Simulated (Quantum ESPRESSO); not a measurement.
# ZrMnP: which magnetic order is lowest

Aim: find out which collinear order of ZrMnP costs least.

Program: Quantum ESPRESSO 7.5. Level of theory: LDA; plane waves with GBRV 1.5 LDA potentials, no spin-orbit coupling. Results are calculated unless marked as measured.

## 1. The starting structure

The structure is orthorhombic, space group Pnma (No. 62). Conventional cell: a = 6.448 Å, b = 3.631 Å, c = 7.588 Å, α = 90.00°, β = 90.00°, γ = 90.00°. Nearest to Zr lie 5 P at 2.67 to 2.75 Å and 5 Mn at 2.91 to 2.99 Å. Mn has 4 P at 2.40 to 2.51 Å and 2 Mn at 2.67 Å and 5 Zr at 2.91 to 2.99 Å nearest. P has 4 Mn at 2.40 to 2.51 Å and 5 Zr at 2.67 to 2.75 Å nearest. Farther neighbours are not listed.

The cell comes from Materials Project 2023-11-01, a database of computed structures, and need not be the stable phase.

## 2. Run 1 (ferro ++++)

The signs are those of the starting moments on the seeded atoms, the atoms that are given a moment.

pw.in reads:

```
&CONTROL
  calculation = 'scf'
  prefix = 'pwscf'
  outdir = './tmp'
  pseudo_dir = './pseudo'
  disk_io = 'nowf'
/
&SYSTEM
  ibrav = 0
  celldm(1) = 8
  nat = 12
  ntyp = 3
  ecutwfc = 40
  ecutrho = 280
  nbnd = 88
  occupations = 'smearing'
  smearing = 'fd'
  degauss = 0.00734986
  nspin = 2
  starting_magnetization(1) = 0
  starting_magnetization(2) = 0.2333
  starting_magnetization(3) = 0
/
&ELECTRONS
  conv_thr = 2.4d-08
  electron_maxstep = 150
  mixing_beta = 0.3
/
ATOMIC_SPECIES
Zr     91.2240 zr_lda_v1.uspp.F.UPF
Mn     54.9380 mn_lda_v1.5.uspp.F.UPF
P      30.9738 p_lda_v1.5.uspp.F.UPF
CELL_PARAMETERS alat
   1.5232228394710    0.0000000000000    0.0000000000000
   0.0000000000000    0.8578013034148    0.0000000000000
   0.0000000000000    0.0000000000000    1.7923418738479
ATOMIC_POSITIONS crystal
Zr      0.0329961200    0.2500000000    0.3238858900
Zr      0.5329961200    0.2500000000    0.1761141100
Zr      0.4670038800    0.7500000000    0.8238858900
Zr      0.9670038800    0.7500000000    0.6761141100
Mn      0.8652108400    0.7500000000    0.0599014500
Mn      0.6347891600    0.2500000000    0.5599014500
Mn      0.3652108400    0.7500000000    0.4400985500
Mn      0.1347891600    0.2500000000    0.9400985500
P       0.7651463200    0.2500000000    0.8722521600
P       0.2651463100    0.2500000000    0.6277478400
P       0.2348536800    0.7500000000    0.1277478400
P       0.7348536800    0.7500000000    0.3722521600
K_POINTS automatic
4 8 4 0 0 0
```

The run is started by

```bash
$ OMP_NUM_THREADS=1 mpirun -n 4 pw.x -nk 4 -in pw.in > pw.out
```

Log:

```text
Program PWSCF v.7.5 starts

     Message from routine setup:
     using ibrav=0 with symmetry is DISCOURAGED, use correct ibrav instead

     K-points division:     npool     =       4
     Subspace diagonalization in iterative solution of the eigenvalue problem:

     G-vector sticks info
     --------------------
     sticks:   dense  smooth     PW     G-vecs:    dense   smooth      PW
     Sum        1865    1063    317                94913    40947    6639

     Using Slab Decomposition

     bravais-lattice index     =            0
     lattice parameter (alat)  =       8.0000  a.u.
     unit-cell volume          =    1199.0601 (a.u.)^3
     number of atoms/cell      =           12
     number of atomic types    =            3
     number of electrons       =       128.00
     number of Kohn-Sham states=           88
     kinetic-energy cutoff     =      40.0000  Ry
     charge density cutoff     =     280.0000  Ry
     scf convergence threshold =      2.4E-08
     mixing beta               =       0.3000
     number of iterations used =            8  plain     mixing
     Exchange-correlation=  SLA  PZ   NOGX NOGC
                           (   1   1   0   0   0   0   0)

     celldm(1)=   8.000000  celldm(2)=   0.000000  celldm(3)=   0.000000
     celldm(4)=   0.000000  celldm(5)=   0.000000  celldm(6)=   0.000000

     crystal axes: (cart. coord. in units of alat)
               a(1) = (   1.523223   0.000000   0.000000 )
               a(2) = (   0.000000   0.857801   0.000000 )
               a(3) = (   0.000000   0.000000   1.792342 )

     reciprocal axes: (cart. coord. in units 2 pi/alat)
               b(1) = (  0.656503  0.000000  0.000000 )
               b(2) = (  0.000000  1.165771  0.000000 )
               b(3) = (  0.000000  0.000000  0.557929 )

     PseudoPot. # 1 for Zr read from file:
     zr_lda_v1.uspp.F.UPF
     Pseudo is Ultrasoft + core correction, Zval = 12.0
     Generated by new atomic code, or converted to UPF format
     Using radial grid of  887 points,  6 beta functions with:
                l(1) =   0
                l(2) =   0
                l(3) =   1
                l(4) =   1
                l(5) =   2
                l(6) =   2
     Q(r) pseudized with  6 coefficients,  rinner =    1.200   1.200   1.200
                                                       1.200   1.200

     PseudoPot. # 2 for Mn read from file:
     mn_lda_v1.5.uspp.F.UPF
     Pseudo is Ultrasoft + core correction, Zval = 15.0
     Generated by new atomic code, or converted to UPF format
     Using radial grid of  859 points,  6 beta functions with:
                l(1) =   0
                l(2) =   0
                l(3) =   1
                l(4) =   1
                l(5) =   2
                l(6) =   2
     Q(r) pseudized with  8 coefficients,  rinner =    0.950   0.950   0.950
                                                       0.950   0.950

     PseudoPot. # 3 for P  read from file:
     p_lda_v1.5.uspp.F.UPF
     Pseudo is Ultrasoft + core correction, Zval =  5.0
     Generated by new atomic code, or converted to UPF format
     Using radial grid of  903 points,  6 beta functions with:
                l(1) =   0
                l(2) =   0
                l(3) =   1
                l(4) =   1
                l(5) =   2
                l(6) =   2
     Q(r) pseudized with  8 coefficients,  rinner =    1.300   1.300   1.300
                                                       1.300   1.300

     atomic species   valence    mass     pseudopotential
     Zr               12.00    91.22400     Zr( 1.00)
     Mn               15.00    54.93800     Mn( 1.00)
     P                 5.00    30.97380     P ( 1.00)

     Starting magnetic structure
     atomic species   magnetization
     Zr              0.000
     Mn              0.233
     P               0.000

      8 Sym. Ops., with inversion, found ( 6 have fractional translation)

   Cartesian axes

     site n.     atom                  positions (alat units)
         1        Zr     tau(   1) = (   0.0502604   0.2144503   0.5805142  )
         2        Zr     tau(   2) = (   0.8118719   0.2144503   0.3156567  )
         3        Zr     tau(   3) = (   0.7113510   0.6433510   1.4766852  )
         4        Zr     tau(   4) = (   1.4729624   0.6433510   1.2118276  )
         5        Mn     tau(   5) = (   1.3179089   0.6433510   0.1073639  )
         6        Mn     tau(   6) = (   0.9669253   0.2144503   1.0035348  )
         7        Mn     tau(   7) = (   0.5562975   0.6433510   0.7888071  )
         8        Mn     tau(   8) = (   0.2053139   0.2144503   1.6849780  )
         9        P      tau(   9) = (   1.1654884   0.2144503   1.5633741  )
        10        P      tau(  10) = (   0.4038769   0.2144503   1.1251387  )
        11        P      tau(  11) = (   0.3577345   0.6433510   0.2289678  )
        12        P      tau(  12) = (   1.1193459   0.6433510   0.6672031  )

     number of k points=    45  Fermi-Dirac smearing, width (Ry)=  0.0073
                       cart. coord. in units 2pi/alat
        k(    1) = (   0.0000000   0.0000000   0.0000000), wk =   0.0078125
        k(    2) = (   0.0000000   0.0000000   0.1394823), wk =   0.0156250
        k(    3) = (   0.0000000   0.0000000  -0.2789646), wk =   0.0078125
        k(    4) = (   0.0000000   0.1457214   0.0000000), wk =   0.0156250
        k(    5) = (   0.0000000   0.1457214   0.1394823), wk =   0.0312500
        [... 40 further k-points ...]

     Dense  grid:    94913 G-vectors     FFT dimensions: (  72,  40,  80)

     Smooth grid:    40947 G-vectors     FFT dimensions: (  50,  30,  60)

     Check: negative core charge=   -0.000029
     Generating pointlists ...
     new r_m :   0.2601 (alat units)  2.0811 (a.u.) for type    1
     new r_m :   0.2335 (alat units)  1.8677 (a.u.) for type    2
     new r_m :   0.2335 (alat units)  1.8677 (a.u.) for type    3

     Initial potential from superposition of free atoms

     starting charge     125.9920, renormalised to     128.0000

     negative rho (up, down):  1.205E-01 1.207E-01
     Starting wfcs are  120 randomized atomic wfcs

     Self-consistent Calculation

     iteration #  1     ecut=    40.00 Ry     beta= 0.30
     Davidson diagonalization with overlap
     ethr =  1.00E-02,  avg # of iterations =  2.1

     negative rho (up, down):  1.200E-01 1.199E-01

     total energy              =   -1304.61384355 Ry
     estimated scf accuracy    <       2.34674929 Ry

     total magnetization       =     8.23 Bohr mag/cell
     absolute magnetization    =    10.00 Bohr mag/cell

     iteration #  2     ecut=    40.00 Ry     beta= 0.30
     Davidson diagonalization with overlap
     ethr =  1.83E-03,  avg # of iterations =  2.3

     negative rho (up, down):  1.204E-01 1.202E-01

     total energy              =   -1304.58090903 Ry
     estimated scf accuracy    <       5.46813049 Ry

     total magnetization       =     7.73 Bohr mag/cell
     absolute magnetization    =     9.15 Bohr mag/cell

     iteration #  3     ecut=    40.00 Ry     beta= 0.30
     Davidson diagonalization with overlap
     ethr =  1.83E-03,  avg # of iterations =  1.3

     negative rho (up, down):  1.209E-01 1.204E-01

     total energy              =   -1305.11717755 Ry
     estimated scf accuracy    <       0.34547862 Ry

     total magnetization       =     8.30 Bohr mag/cell
     absolute magnetization    =    10.19 Bohr mag/cell

     [... further iterations left out ...]

     iteration # 11     ecut=    40.00 Ry     beta= 0.30
     Davidson diagonalization with overlap
     ethr =  6.01E-09,  avg # of iterations = 11.3

     negative rho (up, down):  1.216E-01 1.210E-01

     total energy              =   -1305.17341779 Ry
     estimated scf accuracy    <       0.00000193 Ry

     total magnetization       =     7.47 Bohr mag/cell
     absolute magnetization    =     8.56 Bohr mag/cell

     iteration # 12     ecut=    40.00 Ry     beta= 0.30
     Davidson diagonalization with overlap
     ethr =  1.51E-09,  avg # of iterations =  3.9

     negative rho (up, down):  1.216E-01 1.210E-01

     total energy              =   -1305.17341977 Ry
     estimated scf accuracy    <       0.00000025 Ry

     total magnetization       =     7.46 Bohr mag/cell
     absolute magnetization    =     8.54 Bohr mag/cell

     iteration # 13     ecut=    40.00 Ry     beta= 0.30
     Davidson diagonalization with overlap
     ethr =  1.92E-10,  avg # of iterations =  3.9

     negative rho (up, down):  1.216E-01 1.210E-01

     total energy              =   -1305.17341986 Ry
     estimated scf accuracy    <       0.00000008 Ry

     total magnetization       =     7.46 Bohr mag/cell
     absolute magnetization    =     8.54 Bohr mag/cell

     iteration # 14     ecut=    40.00 Ry     beta= 0.30
     Davidson diagonalization with overlap
     ethr =  6.00E-11,  avg # of iterations =  2.7

     negative rho (up, down):  1.216E-01 1.210E-01

     Magnetic moment per site  (integrated on atomic sphere of radius R)
     atom   1 (R=0.260)  charge=  9.2628  magn= -0.0518
     atom   2 (R=0.260)  charge=  9.2628  magn= -0.0518
     atom   3 (R=0.260)  charge=  9.2628  magn= -0.0518
     atom   4 (R=0.260)  charge=  9.2628  magn= -0.0518
     atom   5 (R=0.233)  charge= 13.1519  magn=  1.8427
     atom   6 (R=0.233)  charge= 13.1519  magn=  1.8427
     atom   7 (R=0.233)  charge= 13.1519  magn=  1.8427
     atom   8 (R=0.233)  charge= 13.1519  magn=  1.8427
     atom   9 (R=0.233)  charge=  3.0451  magn= -0.0122
     atom  10 (R=0.233)  charge=  3.0451  magn= -0.0122
     atom  11 (R=0.233)  charge=  3.0451  magn= -0.0122
     atom  12 (R=0.233)  charge=  3.0451  magn= -0.0122

     End of self-consistent calculation

     [... lines left out ...]
     the Fermi energy is    15.8453 ev

!    total energy              =   -1305.17341990 Ry
     estimated scf accuracy    <          3.2E-09 Ry
     smearing contrib. (-TS)   =      -0.01512177 Ry
     internal energy E=F+TS    =   -1305.15829813 Ry

     The total energy is F=E-TS. E is the sum of the following terms:
     one-electron contribution =    -518.99409621 Ry
     hartree contribution      =     326.37325443 Ry
     xc contribution           =    -200.55608134 Ry
     ewald contribution        =    -911.98137502 Ry

     total magnetization       =     7.46 Bohr mag/cell
     absolute magnetization    =     8.54 Bohr mag/cell

     convergence has been achieved in  14 iterations

=------------------------------------------------------------------------------=
   JOB DONE.
=------------------------------------------------------------------------------=
```

Wall time 5.7 min (4 MPI ranks of Arm Neoverse V2, shared host); peak memory 1.5 GiB.

Spin moment in the atom's sphere by atom:

```csv
atom,spin moment in the atom's sphere (μB)
Zr1,-0.05
Zr2,-0.05
Zr3,-0.05
Zr4,-0.05
Mn5,1.84
Mn6,1.84
Mn7,1.84
Mn8,1.84
P9,-0.01
P10,-0.01
P11,-0.01
P12,-0.01
```

Numbers from this step:

```
smearing term TS       : 0.2057 eV
magnetization          : 7.461 μB
absolute magnetization : 8.54 μB
final state            : ferromagnetic
```

(Continued in part 2 of 2.)

[Logs and program files are shortened in this print: banners, set-up blocks, solver, clock and traceback lines can be left out without a mark of their own.]

[Logs are printed without paths, hosts, clocks, repeated set-up lines and the standing remarks that a program may print on its own settings, such as how far it seeks lower states.]

[Hosts, paths, dates, database ids (printed as entryN), source tags and the programs' standing remarks are cut or masked in the printed files.]

[Where a cell is said to come from a database of computed structures, the database is the Materials Project.]
